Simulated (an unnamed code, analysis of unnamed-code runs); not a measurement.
# N_O in SiO2 (P3_121), charge −1, part 2 of 2

Wanted: the geometry of N_O at charge −1 in SiO2 (P3_121), and the states that it brings. We take a cell of 72 host atoms with 1 O taken out and 1 N put in.

unnamed code; plane-wave PAW DFT, PBE; relaxation and single points of a defect supercell at fixed charge in a uniform background.

So far: Set-up; Geometry, PBE.

**3. Single point on the relaxed structure**

Level of this step: plane-wave PAW DFT, PBE; single point of a charged defect supercell on the structure relaxed with PBE; PAW set soft_1 (unnamed code).

This run also reports how far each state near the gap is spread.

File qm1.point/input.yaml:

```yaml
crystal:
  checkpoint: "../qm1.relax_smeared.run"
  host: checkpoint
total_charge: -1
basis:
  ecutwfc: 420
  xc_grid: 2
hamiltonian:
  xc: pbe
  pseudopotentials: { kind: paw, paw: { folder: soft_1 } }
kpoints:
  mp_grid: { grid: [1, 1, 1] }
scf:
  occupations: { method: fermi_dirac, width: 0.01 }
  max_iter: 80
output:
  forces: true
  eigenvalues: true
  charged_corrections:
    epsilon: [2.49, 2.49, 2.52]
    static_epsilon: [4.64, 4.64, 4.86]
    defect_position: [0.292776, 0.420713, 0.563902]
  eigenstates: { localisation: true }
  populations: true
  band_densities: [{ bands: [v1, v1] }, { bands: [c1, c1] }]
  write_density: true
  write_potential: true
  volumetric_format: npy
  elf: true
checkpoint:
  read: "../qm1.relax_smeared.run"
  write: "../qm1.point.run"
  compress: false
  write_wavefunctions: false
  write_every: 100000
```

Launch:

```bash
$ dft run input.yaml --threads 4 --pin off --max-ram 7536MiB --backend cpu --events-out ev --progress --plain --runs-dir out
```

Numbers of over 12 decimals in the logs are rounded to 6 here.

What it wrote:

```text
[...]
crystal.checkpoint: the structure is that of <dir>, a `relax` run, at its step 8: its result, under pbe at a charge of -1 e; 72 atoms read, 0 with a starting moment; crystal.structure_sha256 for this input is
[...]
Crystal: 72 atoms, lattice volume = 962.188 Å³
Basis set: ecut = 420 eV, 18793 PW (Γ), exchange–correlation on 144×144×150 points (8 copies of the dense FFT grid, shifted against one another)
Bands: 264, of which v1, the nominal top of the filled ones, is band 192 counted from 1 (191 counted from 0)
Symmetry: 1 space group operations
[...]
k-points: 1
[...]
SCF iter   1: F=—  HF=-42387.948520 eV  |F-HF|=—  |Δ(HF+E_count)|=         —  Δρ=3.07e-6  dr2=8.70e-8  ethr=7.16e-11  ⟨swp⟩=5.0  Hψ=630  notcnv=0
[...]
SCF iter   2: F=-42387.948520 eV  HF=-42387.948520 eV  |F-HF|=1.18e-8  |Δ(HF+E_count)|=   3.78e-9  Δρ=1.27e-6  dr2=1.99e-8  ethr=2.27e-11  ⟨swp⟩=9.0  Hψ=1648  notcnv=0
SCF 1 converged in 2 iterations: F = -42387.948520 eV  dr2 = 1.99e-8
[...]
SCF converged after 2 iterations
Free energy (F): -42387.948520 eV
[...]
Internal energy: -42387.948520 eV  (E = F + TS)
E sigma→0 (E₀):  -42387.948520 eV
Fermi energy:    5.937056 eV
[...]
--- Forces (eV/Å), atoms counted from 1 ---
  atom   1  Si    -0.00094927     0.00039253     0.00026893
  atom   2  Si    -0.00002245    -0.00011711     0.00014288
  [... 1 atom left out ...]
  atom   4  O     -0.00020587    -0.00087680    -0.00016329
  [... 4 atoms left out ...]
  atom   9  O      0.00090904     0.00020155    -0.00029113
  atom  10  Si    -0.00217558     0.00019520    -0.00066586
  [... 3 atoms left out ...]
  atom  14  N      0.00139201     0.00010925    -0.00080750
  atom  15  O     -0.00048241    -0.00014330     0.00110436
  atom  16  O      0.00050199    -0.00093496     0.00029701
  [... 13 atoms left out ...]
  atom  30  Si    -0.00043022    -0.00043689     0.00080949
  [... 3 atoms left out ...]
  atom  34  O      0.00007096     0.00007770    -0.00007626
  atom  35  O      0.00029267     0.00009192     0.00048001
  [... 9 atoms left out ...]
  atom  45  O      0.00020369     0.00012574    -0.00078566
  [... 27 atoms left out ...]
  max |Σ_I F_I| component: 5.39e-5 eV/Å
[...]
F Makov-Payne    = n/a  (the rows are of the electrons' constant alone; dft place-levels tells what screens the charge)
[...]
--- Band table (eV) ---
[...]
--- Löwdin populations: 72 sites ---
  site symbol       q [e]
     0     Si      2.2758
     1     Si      2.2819
  [... 1 atom left out ...]
     3      O      6.7658
  [... 4 atoms left out ...]
     8      O      6.7663
     9     Si      2.4298
  [... 3 atoms left out ...]
    13      N      6.0146
    14      O      6.7637
    15      O      6.7657
  [... 13 atoms left out ...]
    29     Si      2.4328
  [... 3 atoms left out ...]
    33      O      6.7654
    34      O      6.7676
  [... 9 atoms left out ...]
    44      O      6.7561
  [... 27 atoms left out ...]
  spilling = 0.013648 (of n_electrons = 384.000000)
--- Band densities, each state counted as filled ---
  window                                       electrons  max residual (eV)  cut levels
  bands: [v1, v1]                               2.000000             2.5e-9           0
  bands: [c1, c1]                               2.000000             4.2e-5           0
```

Wall time 5.5 s (4 threads of Arm Neoverse V1, shared host); peak memory 1 GiB.

States next to the filling edge at the first k-point, on the run's own zero (eigenstates.tsv). The participation number counts the atoms that a state is spread over, of 72; bands count from 0.

```csv
spin,band,energy (eV),occupation,participation,largest share on,share
both,186,1.872,2.00,35.4,O15,0.05
both,187,1.940,2.00,24.4,O9,0.11
both,188,2.019,2.00,10.5,O34,0.21
both,189,2.061,2.00,9.7,O9,0.20
both,190,3.908,2.00,2.0,N14,0.71
both,191,4.229,2.00,1.9,N14,0.71
both,192,7.645,0.00,68.1,O72,0.02
both,193,9.517,0.00,51.2,O50,0.04
both,194,9.542,0.00,58.9,O49,0.03
both,195,9.777,0.00,57.5,O31,0.04
both,196,9.790,0.00,57.2,O59,0.03
```

Under PBE at the zone centre alone, the highest filled state is spread over 2 of 72 atoms, and the lowest empty one, 3.42 eV above it, is spread over 68 of 72 atoms.

Löwdin populations of the atoms near the centre, and their excess over far atoms of the same element, which can also hold differences between inequivalent host sites (the log counts sites from 0):

```csv
atom,distance from the centre (Å),electrons,excess
N14,0.22,6.015,-
Si10,1.54,2.430,0.153
Si30,1.61,2.433,0.156
O16,2.61,6.766,0.005
O9,2.69,6.766,0.005
O35,2.71,6.768,0.007
O15,2.73,6.764,0.003
O4,2.77,6.766,0.005
```

Smooth density of the highest filled band in the bc plane at fractional x = 0.293, through the centre, with atoms of Si and O and N within 0.45 Å of it.

Ten steps, logarithmic in the rise over the least value, from '_' (0.00 Å⁻³) to '@' (0.55 Å⁻³), each cell a mean:
```
________________________________________________________
________________________________________________________
________________________________________________________
______________________________......____________________
______________________________..::..____________________
________________________________________________________
____________________....::..____________________________
________________..::--======::__________..______________
________....____::--++******==..________....____________
________....__..--++##@@@@**::____________________..____
______________..==++**%%@@%%**--..________________......
______________..::::::**@@@@**==..______________________
__________________..--++****==--..______________________
____________________::------::..________________________
______________________......____________________________
________________________________________________________
________________________________________________________
________________________________________________________
________________________________________________________
________________________________________________________
________________________________________________________
________________________________________________________
________________________________________________________
________________________________________________________
```
Columns run along b (10.0 Å), rows up along c (11.0 Å). Atoms in or near the plane, at fractional coordinates: Si at (0.26, 0.00), O at (0.42, 0.06), Si at (0.27, 0.50), N at (0.44, 0.55), Si at (0.76, 0.00), O at (0.92, 0.06), Si at (0.76, 0.50), O at (0.93, 0.56).

Smooth density of the lowest empty band in the bc plane at fractional x = 0.293, through the centre, with atoms of Si and O and N within 0.45 Å of it.

Values in units of 1e-2 Å⁻³, 13 rows by 16 columns, each cell a mean:
```
0.2 0.3 0.3 0.3 0.3 0.5 0.2 0.1 0.2 0.2 0.3 0.3 0.3 0.4 0.2 0.2
0.2 0.2 0.2 0.2 0.2 0.3 0.2 0.2 0.1 0.1 0.2 0.2 0.2 0.3 0.3 0.2
0.0 0.0 0.2 0.2 0.2 0.2 0.2 0.1 0.0 0.0 0.1 0.2 0.2 0.2 0.2 0.1
0.1 0.1 0.1 0.2 0.2 0.2 0.2 0.2 0.1 0.1 0.1 0.1 0.2 0.2 0.3 0.3
0.3 0.2 0.1 0.0 0.1 0.1 0.1 0.1 0.1 0.1 0.0 0.0 0.1 0.1 0.1 0.2
0.1 0.1 0.0 0.1 0.1 0.0 0.6 0.7 0.1 0.1 0.0 0.1 0.2 0.1 1.1 0.9
0.1 0.1 0.1 0.2 0.1 0.0 0.2 0.2 0.0 0.1 0.2 0.3 0.2 0.3 0.1 0.1
0.2 0.2 0.1 0.1 0.2 0.2 0.1 0.1 0.1 0.2 0.2 0.1 0.2 0.3 0.2 0.2
0.1 0.1 0.1 0.2 0.2 0.2 0.2 0.1 0.0 0.1 0.2 0.2 0.2 0.2 0.2 0.2
0.0 0.0 0.2 0.2 0.2 0.2 0.3 0.2 0.0 0.0 0.2 0.3 0.3 0.3 0.3 0.2
0.2 0.2 0.2 0.1 0.2 0.2 0.2 0.3 0.2 0.2 0.1 0.1 0.2 0.2 0.2 0.3
0.3 0.2 0.0 0.0 0.3 0.1 1.0 0.4 0.3 0.2 0.0 0.0 0.3 0.1 0.9 0.4
0.1 0.2 0.1 0.2 0.4 0.2 0.9 0.4 0.1 0.2 0.1 0.2 0.3 0.1 0.8 0.4
```
Columns run along b (10.0 Å), rows up along c (11.0 Å). Atoms in or near the plane, at fractional coordinates: Si at (0.26, 0.00), O at (0.42, 0.06), Si at (0.27, 0.50), N at (0.44, 0.55), Si at (0.76, 0.00), O at (0.92, 0.06), Si at (0.76, 0.50), O at (0.93, 0.56).

Valence density in the bc plane at fractional x = 0.293, through the centre, with atoms of Si and O and N within 0.45 Å of it. It is the smooth field of the valence electrons, not physical close to the nuclei.

Ten steps, logarithmic in the rise over the least value, from '_' (0.0 e/Å³) to '@' (7.3 e/Å³), each cell a mean:
```
..____..::----------------::..______::----------------::
________..::------::....____________..::------::....____
________..::::::::....________....__....::::::..________
::::::............________..::----::..__......________..
==++==::..______________..--++++++--..______________..--
++**++--..______________..==++**++--::______________::--
++++++--::..__________..::--++++++--::....__________::--
----------::....____..::----------------::..____..::::--
------======--::....::==++++==----====++==--....--==++++
++----==++++==------++**####++==----==++++==----**%%%%##
++--::::--====----==**%%%%%%**--::::--====----==##@@@@%%
--......::----::::==**######++::....::----::::==**##%%**
..______..------::--========::..____..------------------
________..::------::::::......______..::------::......__
________....::::::....______________....::::::..________
::::....____......________..::::::....__....__________..
====--::..______________..::==++==::..______________..::
++++++--..______________::--++**++--..______________::--
++++==--....__________..::--++++++--....__________..::--
----------::..______..::------------::::..______..::----
------======--::..::--++++++------======--::..::--++++++
==----==++++==----==**%%%%##==----==++++==--::==**%%%%##
==::::--======----++##@@@@##==::::--======----++##@@@@##
--......::----::::==**####++--......::----::::==**####++
```
Columns run along b (10.0 Å), rows up along c (11.0 Å). Atoms in or near the plane, at fractional coordinates: Si at (0.26, 0.00), O at (0.42, 0.06), Si at (0.27, 0.50), N at (0.44, 0.55), Si at (0.76, 0.00), O at (0.92, 0.06), Si at (0.76, 0.50), O at (0.93, 0.56).

From the caveats of place-levels on the PBE run of this state at the zone centre alone, each cut to its opening words:

- charge −1: its only k-point is the zone centre, where a defect's energies can be off by tenths of an eV or more
- charge −1: its displacements don't fall off away from the defect: farther atoms stand 0.023 Å off the host's places

**4. Results**

```yaml
charge: −1
total_moment: none, the run has no spin polarisation
energy_gained_in_the_first_finished_relaxation_of_this_state_as_set_up: 3.12 eV, from the randomly displaced start
largest_displacement_from_the_ideal_sites: 0.22 Å
neighbours_of_n14: Si 1.62, Si 1.62, O 2.73, O 2.73, O 2.77, O 2.77, O 2.79, O 2.82 Å
move_of_n14_off_its_site: 0.22 Å
highest_filled_state_at_the_first_k_point: spread over 2 of 72 atoms
lowest_empty_state_at_the_first_k_point: 3.42 eV above it, spread over 68 of 72 atoms
```

What this shows: At charge −1 the cell relaxes by 3.12 eV from its start (a figure that depends in part on that start) in its first finished relaxation; after the last one (PBE) atoms stand up to 0.22 Å from the ideal sites; at the first k-point the highest filled state is spread over 2 of 72 atoms and the lowest empty one lies 3.42 eV above it. place-levels (PBE) holds charge −1 at 0 μB. The energy fell by 3.122 eV from the randomly displaced start; against the sites as typed, O34 ends farthest off, by 0.22 Å, once the mean shift is taken out. Against a neutral run at the same places, place-levels reads the difference in charge as narrow (1.21 Å where it is widest against the cell, wide from 1.51 Å); the carrier so read can be that of either run. Limits: sampling at the zone centre alone can move energies of charged and open-shell states by tenths of an eV or more in cells of this size; PBE makes the gap too small and tends to spread out bound carriers.

[Logs are printed without paths, hosts, clocks, repeated set-up lines and the standing remarks that a program may print on its own settings, such as how far it seeks lower states.]

[Hosts, paths, dates, database ids (printed as entryN), source tags and the programs' standing remarks are cut or masked in the printed files.]

[A defect's name tells the site on which it was built; relaxed atoms can leave that site.]

[For some hosts the program warned that the k-mesh of the response run may be too coarse for force constants and the static dielectric constant; such warnings are not shown here.]
